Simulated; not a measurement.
## InGaSe2 (model structure): what the settings do to the optical spectrum

How far do the settings move the optical read-outs of InGaSe2 (model structure)? The structure is a model built here, which may or may not match a known phase.

Program: an electronic-structure code. Level of theory: DFT, PBE, plane-wave PAW, default files, scalar-relativistic, independent-particle optical response without local fields. Results are calculated unless marked as measured.

## Step 1: The starting structure

The cell holds 4 atoms: 1 In, 2 Se and 1 Ga. Its edges and angles: a = 6.722 Å, b = 3.881 Å, c = 33.707 Å, α = 90.0°, β = 90.0°, γ = 30.0°. The Ga of the upper face replaced by In in a single layer of GaSe. Vacuum lies along c. The height across the vacuum is the one that the program set for its solve, not the one typed.

## Step 2: Relaxation

Spectra hang on bond lengths, so the cell is first brought to its minimum.

This step: DFT, PBE, plane-wave PAW, default files, scalar-relativistic, relaxation.

File input.yaml:

```yaml
crystal:
  lattice:
    - [6.72237547, 0.0, 0.0]
    - [3.36118774, 1.94058264, 0.0]
    - [0.0, 0.0, 20.7757]
  atoms:
    - { symbol: In, position: [0.66666667, 0.0, 0.55801513] }
    - { symbol: Se, position: [0.0, 0.0, 0.38079081] }
    - { symbol: Se, position: [0.0, 0.0, 0.61920919] }
    - { symbol: Ga, position: [0.66666667, 0.0, 0.44198487] }
  periodic: [true, true, false]
kpoints:
  mp_grid: { grid: [13, 13, 1] }
scf:
  occupations: { method: fermi_dirac, width: 0.05 }
hamiltonian:
  xc: pbe
  pseudopotentials: { kind: paw }
output:
  forces: true
  stress: true
relax:
  f_tol: 0.02
  max_steps: 50
  cell: {}
```

Run with:

```console
> dft run input.yaml --threads 4 --pin off --max-ram 8192MiB --backend cpu --events-out ev --progress --plain --runs-dir out
```

Numbers of over 12 decimals in the logs are rounded to 6 here.

Log:

```text
[...]
cell:  # Å, volume = 453.5695 Å³
    - [6.827467, -8.795641130585223e-9, 0]
    - [3.413734, 1.970920, 0]
    - [0, 0, 33.706617474732]
  atoms:
    - { symbol: In, position: [0.666667, 1.855053439684896e-18, 0.345867] }
    - { symbol: Se, position: [1.9072722185361984e-17, -8.535077658116405e-19, 0.233822] }
    - { symbol: Se, position: [1.5822826873080942e-17, 4.021335202609924e-18, 0.385832] }
    - { symbol: Ga, position: [0.666667, -5.0228822161608495e-18, 0.267216] }
[key lines of the parts left out:]
SCF converged after 10 iterations
Free energy (F): -20321.151418 eV
Fermi energy:    -5.122519 eV
P = ½ c Tr σ = 0.0207 N/m
```

It took 30 s on 4 threads of Intel Xeon Platinum 8559C (Emerald Rapids), shared host; peak memory 1 GiB; 1.9 min of CPU time.

With the open boundary the program solves in a cell lengthened to 33.7 Å along the normal; volumes below are of that cell.

The steps of the relaxation:

```csv
step,energy less that of the first step (eV),largest force component (eV/Å),volume (Å³)
1,0.0000,2.7282,439.71
2,-0.2619,0.7442,448.57
3,-0.3095,0.0744,450.68
4,-0.3107,0.0153,452.24
5,-0.3109,0.0074,453.57
6*,-0.3115,0.0072,453.57
```

Relaxation steps marked * repeat the geometry before them on a plane-wave basis chosen anew for their cell, so energy and pressure can jump there.

The run keeps the 6 symmetry operations that it works with, so distortions that break them were not tested.

```csv
cell as run,before,after,change
a (Å),6.722,6.827,+1.6 %
b (Å),3.881,3.942,+1.6 %
```

The atoms that moved most (Å, along periodic axes as changes of fractional coordinates times the final cell, across vacuum about the mean position):

```csv
atom,dx,dy,dz,length
Ga4,0.000,0.000,-0.176,0.176
Se3,0.000,0.000,0.141,0.141
In1,0.000,0.000,0.065,0.065
Se2,0.000,0.000,-0.030,0.030
```

Final coordinates:

```xyz
4
Lattice="6.8275 0.0000 0.0000 3.4137 1.9709 0.0000 0.0000 0.0000 33.7066" Properties=species:S:1:pos:R:3
In    4.5516    0.0000   11.6580
Se    0.0000    0.0000    7.8814
Se    0.0000    0.0000   13.0051
Ga    4.5516    0.0000    9.0070
```

The relaxation ends with a largest force component of 0.0072 eV/Å.

## Step 3: Spectrum

The spectrum is a sum over vertical transitions between filled and empty bands at the fixed density, so many empty bands are needed.

This step: DFT, PBE, plane-wave PAW, default files, scalar-relativistic, independent-particle optical response without local fields.

File input.yaml:

```yaml
crystal:
  lattice:
    - [6.8274674406, -8.8e-09, 0.0]
    - [3.4137337229, 1.970920078, 0.0]
    - [0.0, 0.0, 33.7066174747]
  atoms:
    - { symbol: In, position: [0.6666666667, 0.0, 0.345866942] }
    - { symbol: Se, position: [0.0, 0.0, 0.2338222857] }
    - { symbol: Se, position: [0.0, 0.0, 0.3858317715] }
    - { symbol: Ga, position: [0.6666666667, 0.0, 0.2672161639] }
  periodic: [true, true, false]
kpoints:
  mp_grid: { grid: [13, 13, 1] }
scf:
  occupations: { method: fixed }
hamiltonian:
  xc: pbe
  pseudopotentials: { kind: paw }
output:
  optics:
    e_range: [0, 12]
    de: 0.05
    sigma: 0.1
    nscf_kmesh: { grid: [24, 24, 1] }
    bands: { spectra_wanted_up_to: 12 }
```

Log:

```text
[...]
Crystal: 4 atoms, lattice volume = 453.569 Å³
Basis set: ecut = 420 eV, 8981 PW (Γ)
Bands: 35, of which v1, the nominal top of the filled ones, is band 29 counted from 1 (28 counted from 0)
[...]
k-points: 21 of 169 (time reversal used)
[...]
SCF 1 converged in 14 iterations: F = -20321.151433 eV  dr2 = 9.10e-13
[...]
SCF converged after 14 iterations
Free energy (F): -20321.151433 eV
[...]
Fermi energy:    -5.896994 eV
[...]
(head of the table of spectra)
# eps_inf(xx yy zz) = 2.916758 2.916758 2.819996
# eps_inf_bands = all
# eps_inf_summed_bands(xx yy zz) = 2.889968 2.889968 2.792969
# eps_inf_completed(xx yy zz) = 2.916758 2.916758 2.819996
# k_sum = mesh_cells
# eps2_relative_error = 0.0005
# eps_inf_relative_error = 0.0039
# f_sum_n_eff(xx yy zz) = 20.418292 20.418292 20.360214 of n_electrons = 58.000000
# f_sum_n_eff_momentum_only(xx yy zz) = 18.357469 18.357469 18.258457
# n_bands = 82
# n_bands_set_by = photon_energy
# valid_up_to_ev = 17.970419
# evaluated_top_ev = 66.700000
# all_electron_strengths = true
# band_completion = completed
# lanczos_steps = 7
# wanted_up_to_ev = 12.000000
# change_inside_cells = 0.0001 (estimated)
```

It took 2.2 min on 4 threads; peak memory 2.9 GiB; 8 min of CPU time.

Numbers from this step:

```
static polarisability along x                         : 5.141 Å
onset (0.5 % absorbance, or the direct gap if higher) : 1.642 eV
strongest absorbance peak                             : 3.914 eV
peak absorbance                                       : 33.44 %
least direct gap on the mesh                          : 1.483 eV
bands summed                                          : 82
spectra valid up to                                   : 17.97 eV
program's estimate of the k-sum error in Im epsilon   : 0.05 %
electrons in the f-sum                                : 20.42
```

The absorbance of the free sheet, E ∥ x or y by photon energy; read off at these points:

```csv
photon energy (eV),"absorbance of the free sheet, E ∥ x or y (%)"
1.00,0
1.50,0.0480
2.00,0.666
2.50,3.55
3.00,4.27
3.50,10.8
3.90,33.4
4.00,30.2
4.50,18.6
5.00,15.2
5.50,13.6
6.00,20.9
6.50,16.8
7.00,12.6
7.50,9.06
8.00,9.03
8.50,6.00
9.00,7.60
9.50,6.25
10.00,6.49
10.50,5.16
11.00,4.47
11.50,4.00
12.00,3.05
```

The most distinct maxima of the absorbance of the free sheet, E ∥ x or y lie at 3.90 and 6.00 eV, the highest at 3.9 eV. 

## Step 4: Sum at the mesh points, 23×23×1

How good is the plain sum over mesh points?

input.yaml: that of step 3 with these lines changed.

```diff
@@ -23,3 +23,4 @@
     sigma: 0.1
-    nscf_kmesh: { grid: [24, 24, 1] }
+    nscf_kmesh: { grid: [23, 23, 1] }
+    kdotp_interpolation: "off"
     bands: { spectra_wanted_up_to: 12 }
```

Log:

```text
[...]
Crystal: 4 atoms, lattice volume = 453.569 Å³
Basis set: ecut = 420 eV, 8981 PW (Γ)
Bands: 35, of which v1, the nominal top of the filled ones, is band 29 counted from 1 (28 counted from 0)
[...]
k-points: 21 of 169 (time reversal used)
[...]
SCF 1 converged in 14 iterations: F = -20321.151433 eV  dr2 = 9.10e-13
[...]
SCF converged after 14 iterations
Free energy (F): -20321.151433 eV
[...]
Fermi energy:    -5.896994 eV
[...]
(head of the table of spectra)
# eps_inf(xx yy zz) = 2.916777 2.916777 2.820011
# eps_inf_bands = all
# eps_inf_summed_bands(xx yy zz) = 2.889973 2.889973 2.792978
# eps_inf_completed(xx yy zz) = 2.916777 2.916777 2.820011
# k_sum = mesh_points (output.optics.kdotp_interpolation: off)
# eps_inf_relative_error = 0.0005
# f_sum_n_eff(xx yy zz) = 20.404448 20.404448 20.349279 of n_electrons = 58.000000
# f_sum_n_eff_momentum_only(xx yy zz) = 18.354544 18.354544 18.258680
# n_bands = 82
# n_bands_set_by = photon_energy
# valid_up_to_ev = 17.986532
# evaluated_top_ev = 66.650000
# all_electron_strengths = true
# band_completion = completed
# lanczos_steps = 7
# wanted_up_to_ev = 12.000000
```

It took 69 s on 4 threads; peak memory 2.7 GiB; 4.5 min of CPU time.

This step gave:

```
spectra valid up to    : 17.99 eV
electrons in the f-sum : 20.40
```

The sum runs over mesh points 0.14 Å⁻¹ apart with no interpolation, so peaks are partly noise of the mesh and static values carry its error.

The absorbance of the free sheet has structure finer than the step of the table below, so its rows give means over 0.5 eV, whole bins alone (the curve runs from 0 to 12 eV). Peaks (eV: height): base run 3.90: 33.4, 6.00: 20.9; sum at the mesh points, 23×23×1 3.90: 33.8, 4.40: 23.1, 6.00: 21.5.

The runs together. Absorbance of the free sheet against photon energy; means over each step:

```csv
photon energy (eV),base run (%),"sum at the mesh points, 23×23×1 (%)"
1.0,0,0
1.5,0.210,0.190
2.0,0.827,0.863
2.5,3.41,3.41
3.0,5.21,5.34
3.5,12.4,12.2
4.0,27.0,26.4
4.5,18.9,19.1
5.0,15.8,15.8
5.5,14.1,14.2
6.0,18.9,18.8
6.5,17.1,17.1
7.0,13.0,13.1
7.5,9.34,9.15
8.0,8.39,8.34
8.5,6.62,6.68
9.0,7.64,7.67
9.5,6.78,6.78
10.0,6.39,6.38
10.5,5.10,5.12
11.0,4.43,4.45
11.5,3.93,3.92
```

The static polarisability stays at 5.14 Å and the least direct gap stays at 1.48 eV, in 53 % of the base run's time.

## Step 5: Uniaxial strain, x +2.0 %

How does the response follow a deformation of the cell?

The cell differs from the one that the last finished run ended in (a 6.827 → 6.964 Å, b 3.942 → 4.001 Å, γ 30.0 → 29.5°).

input.yaml: that of step 4 with these lines changed.

```diff
@@ -2,4 +2,4 @@
   lattice:
-    - [6.8274674406, -8.8e-09, 0.0]
-    - [3.4137337229, 1.970920078, 0.0]
+    - [6.9640167894, -8.8e-09, 0.0]
+    - [3.4820083973, 1.970920078, 0.0]
     - [0.0, 0.0, 33.7066174747]
@@ -23,4 +23,3 @@
     sigma: 0.1
-    nscf_kmesh: { grid: [23, 23, 1] }
-    kdotp_interpolation: "off"
+    nscf_kmesh: { grid: [24, 24, 1] }
     bands: { spectra_wanted_up_to: 12 }
```

Log:

```text
Error: lattice basis is severely non-reduced: shortest translation is 3.9418 Å, but the {-1,0,1}³ search on the as-given basis sees 4.0011 Å — symmetry detection works on the as-given basis, and so does FFT-grid sizing under basis.fft_grid_basis: typed, and both would misbehave. In the place of this lattice type its Niggli-reduced vectors on the same Cartesian axes, the atoms on those, and anew each key that counts a [...]
```

Wall time 0.02 s (4 threads); peak memory 0.046 GiB.

The run ended with an error.

The program's message: “Error: lattice basis is severely non-reduced: shortest translation is 3.9418 Å, but the {-1,0,1}³ search on the as-given basis sees 4.0011 Å — symmetry detection works on the as-given basis, and so do …”

## Step 6: One more variant

In this try the input is made faulty on purpose, to show what that does.

input.yaml: that of step 5 with these lines changed.

```diff
@@ -2,4 +2,4 @@
   lattice:
-    - [6.9640167894, -8.8e-09, 0.0]
-    - [3.4820083973, 1.970920078, 0.0]
+    - [6.8274674406, -8.8e-09, 0.0]
+    - [3.4137337229, 1.970920078, 0.0]
     - [0.0, 0.0, 33.7066174747]
@@ -15,2 +15,3 @@
   occupations: { method: fixed }
+  max_iter: 60
 hamiltonian:
@@ -25 +26,2 @@
     bands: { spectra_wanted_up_to: 12 }
+    scheme: cold
```

Log:

```text
Error: YAML parse error: error: line 27 column 13: output.optics.scheme: cold is refused: its kernel is skewed, so a line and its antiresonant partner do not cancel as a pair of levels closes, which can overweight such pairs tenfold and more. Type one of fermi_dirac, gaussian, methfessel_paxton (the default is gaussian). cold is still served as scf.occupations.method
  --> <input>:27:13
   |
25 |     nscf_kmesh: { grid: [24, 24, 1] }
26 |     bands: { spectra_wanted_up_to: 12 }
27 |     scheme: cold
```

Wall time 0.02 s (4 threads); peak memory 0.029 GiB.

The run ended with an error.

The fault put into the input: cold smearing asked as the line shape (output.optics.scheme = "cold").

The base run's input doesn't have this fault.

## Step 7: Line width, 0.3 eV

The broadening is typed; it stands in for lifetimes and for the finite mesh, and it sets peak heights.

input.yaml: that of step 6 with these lines changed.

```diff
@@ -15,3 +15,2 @@
   occupations: { method: fixed }
-  max_iter: 60
 hamiltonian:
@@ -23,5 +22,4 @@
     de: 0.05
-    sigma: 0.1
+    sigma: 0.3
     nscf_kmesh: { grid: [24, 24, 1] }
     bands: { spectra_wanted_up_to: 12 }
-    scheme: cold
```

Log:

```text
[...]
Crystal: 4 atoms, lattice volume = 453.569 Å³
Basis set: ecut = 420 eV, 8981 PW (Γ)
Bands: 35, of which v1, the nominal top of the filled ones, is band 29 counted from 1 (28 counted from 0)
[...]
k-points: 21 of 169 (time reversal used)
[...]
SCF 1 converged in 14 iterations: F = -20321.151433 eV  dr2 = 9.10e-13
[...]
SCF converged after 14 iterations
Free energy (F): -20321.151433 eV
[...]
Fermi energy:    -5.896994 eV
[...]
(head of the table of spectra)
# eps_inf(xx yy zz) = 2.921635 2.921635 2.825939
# eps_inf_bands = all
# eps_inf_summed_bands(xx yy zz) = 2.895840 2.895840 2.800038
# eps_inf_completed(xx yy zz) = 2.921635 2.921635 2.825939
# k_sum = mesh_cells
# eps2_relative_error = 0.0025
# eps_inf_relative_error = 0.0039
# f_sum_n_eff(xx yy zz) = 20.662880 20.662880 20.627094 of n_electrons = 58.000000
# f_sum_n_eff_momentum_only(xx yy zz) = 18.509129 18.509129 18.426263
# n_bands = 86
# n_bands_set_by = photon_energy
# valid_up_to_ev = 18.199998
# evaluated_top_ev = 68.300000
# all_electron_strengths = true
# band_completion = completed
# lanczos_steps = 7
# wanted_up_to_ev = 12.000000
# change_inside_cells = 0.0001 (estimated)
```

Elapsed: 2.1 min, on 4 threads; peak memory 2.9 GiB.

Numbers from this step:

* static polarisability along x: 5.154 Å
* onset (0.5 % absorbance, or the direct gap if higher): 1.730 eV
* strongest absorbance peak: 3.971 eV
* peak absorbance: 26.53 %
* bands summed: 86
* spectra valid up to: 18.20 eV
* program's estimate of the k-sum error in Im epsilon: 0.25 %
* electrons in the f-sum: 20.66

The runs together. Table of absorbance of the free sheet by photon energy; read off at these points:

```csv
photon energy (eV),base run (%),"line width, 0.3 eV (%)"
1.00,0,9.6e-4
1.50,0.0480,0.195
2.00,0.666,0.911
2.50,3.55,3.23
3.00,4.27,5.42
3.50,10.8,13.7
3.90,33.4,26.1
4.00,30.2,26.5
4.50,18.6,19.1
5.00,15.2,16.0
5.50,13.6,14.6
6.00,20.9,18.5
6.50,16.8,17.1
7.00,12.6,13.2
7.50,9.06,9.48
8.00,9.03,8.33
8.50,6.00,6.75
9.00,7.60,7.52
9.50,6.25,6.90
10.00,6.49,6.36
10.50,5.16,5.09
11.00,4.47,4.46
11.50,4.00,3.93
12.00,3.05,3.19
```

The static polarisability goes from 5.14 to 5.15 Å, the least direct gap stays at 1.48 eV, the onset goes from 1.64 to 1.73 eV and the strongest peak goes from 3.91 to 3.97 eV, at about the same cost.

## Step 8: Biaxial strain, x +2.0 %, y +2.0 %

input.yaml: that of step 7 with these lines changed.

```diff
@@ -2,4 +2,4 @@
   lattice:
-    - [6.8274674406, -8.8e-09, 0.0]
-    - [3.4137337229, 1.970920078, 0.0]
+    - [6.9640167894, -9.0e-09, 0.0]
+    - [3.4820083973, 2.0103384795, 0.0]
     - [0.0, 0.0, 33.7066174747]
@@ -22,3 +22,3 @@
     de: 0.05
-    sigma: 0.3
+    sigma: 0.1
     nscf_kmesh: { grid: [24, 24, 1] }
```

Log:

```text
[...]
Crystal: 4 atoms, lattice volume = 471.894 Å³
Basis set: ecut = 420 eV, 9281 PW (Γ)
Bands: 35, of which v1, the nominal top of the filled ones, is band 29 counted from 1 (28 counted from 0)
[...]
k-points: 21 of 169 (time reversal used)
[...]
SCF 1 converged in 13 iterations: F = -20321.119463 eV  dr2 = 4.43e-12
[...]
SCF converged after 13 iterations
Free energy (F): -20321.119463 eV
[...]
Fermi energy:    -5.897366 eV
[...]
(head of the table of spectra)
# eps_inf(xx yy zz) = 2.953900 2.953900 2.884704
# eps_inf_bands = all
# eps_inf_summed_bands(xx yy zz) = 2.927788 2.927788 2.858337
# eps_inf_completed(xx yy zz) = 2.953900 2.953900 2.884704
# k_sum = mesh_cells
# eps2_relative_error = 0.0093
# eps_inf_relative_error = 0.0039
# f_sum_n_eff(xx yy zz) = 20.312867 20.312867 20.256150 of n_electrons = 58.000000
# f_sum_n_eff_momentum_only(xx yy zz) = 18.353066 18.353066 18.242336
# n_bands = 83
# n_bands_set_by = photon_energy
# valid_up_to_ev = 17.841647
# evaluated_top_ev = 66.400000
# all_electron_strengths = true
# band_completion = completed
# lanczos_steps = 7
# wanted_up_to_ev = 12.000000
# change_inside_cells = 0.0001 (estimated)
```

Elapsed: 2.4 min, on 4 threads; peak memory 3 GiB.

Numbers from this step:

```
static polarisability along x                         : 5.241 Å
onset (0.5 % absorbance, or the direct gap if higher) : 1.509 eV
strongest absorbance peak                             : 3.807 eV
peak absorbance                                       : 33.68 %
least direct gap on the mesh                          : 1.251 eV
bands summed                                          : 83
spectra valid up to                                   : 17.84 eV
program's estimate of the k-sum error in Im epsilon   : 0.93 %
electrons in the f-sum                                : 20.31
```

The atoms keep their fractional positions in the strained cell; they aren't relaxed.

The absorbance of the free sheet has structure finer than the step of the table below, so its rows give means over 0.5 eV, whole bins alone (the curve runs from 0 to 12 eV). Peaks (eV: height): base run 3.90: 33.4, 6.00: 20.9; biaxial strain, x +2.0 %, y +2.0 % 3.80: 33.7, 6.00: 20.3.

The runs together. Absorbance of the free sheet against photon energy; means over each step:

```csv
photon energy (eV),base run (%),"biaxial strain, x +2.0 %, y +2.0 % (%)"
1.0,0,0.00106
1.5,0.210,0.441
2.0,0.827,1.53
2.5,3.41,3.44
3.0,5.21,6.52
3.5,12.4,15.6
4.0,27.0,25.5
4.5,18.9,16.5
5.0,15.8,15.2
5.5,14.1,13.0
6.0,18.9,17.6
6.5,17.1,16.0
7.0,13.0,11.4
7.5,9.34,8.90
8.0,8.39,7.38
8.5,6.62,6.79
9.0,7.64,7.12
9.5,6.78,6.75
10.0,6.39,5.82
10.5,5.10,4.77
11.0,4.43,4.10
11.5,3.93,3.61
```

The static polarisability goes from 5.14 to 5.24 Å, the least direct gap goes from 1.48 to 1.25 eV, the onset goes from 1.64 to 1.51 eV and the strongest peak goes from 3.91 to 3.81 eV, at about the same cost.

## Step 9: Runs side by side

Missteps, static runs and runs along another axis are left out of this table.

Times are for 4 threads of Intel Xeon Platinum 8559C (Emerald Rapids), shared host. Results by setting:

```csv
no.,run,least direct gap on the mesh (eV),static polarisability along x (Å),time,memory (GiB)
1,spectrum,1.483,5.141,2.2 min,2.9
2,"sum at the mesh points, 23×23×1 (k not converged)",1.483,5.141,69 s,2.7
3,"line width, 0.3 eV",1.483,5.154,2.1 min,2.9
4,"biaxial strain, x +2.0 %, y +2.0 %",1.251,5.241,2.4 min,3.0
```

## Step 10: Outcome

| Item | Value |
| --- | --- |
| static polarisability along x | 5.14 Å |
| onset (0.5 % absorbance, or the direct gap if higher) | 1.64 eV |
| strongest absorbance peak | 3.91 eV |
| peak absorbance | 33.4 % |

In words: The static polarisability, missteps apart, moves most in “biaxial strain, x +2.0 %, y +2.0 %” (+2 %). It changes by under 1 % in “line width, 0.3 eV” and “sum at the mesh points, 23×23×1”. In the base run the highest peak of the absorbance is 33.4 % of normally incident light, at 3.91 eV (E ∥ x, up to 12 eV). Across the runs of step 9 the least direct gap on the mesh runs from 1.25 eV (biaxial strain, x +2.0 %, y +2.0 %) to 1.48 eV (spectrum), while the wall time spans a factor of 2.1. Excitons and phonon-assisted transitions are missing, and so are local fields; PBE gaps are as a rule too small, which pulls the onset down and the polarisability up. In the base run ε includes the program's bounded estimate of what the bands above those summed add. Spin-orbit coupling is left out although heavy atoms are present. In the base run the cell is 33.7 Å high, and the in-plane polarisability is (ε − 1) times that height over 4π; a run in another cell uses its own height. Besides steps told in other documents, this task had 2 steps that the program refused or didn't finish; those not told in a step above aren't shown.

[Logs are printed without paths, hosts, clocks, repeated set-up lines and the standing remarks that a program may print on its own settings, such as how far it seeks lower states.]

[Hosts, paths, dates, database ids (printed as entryN), source tags and the programs' standing remarks are cut or masked in the printed files.]
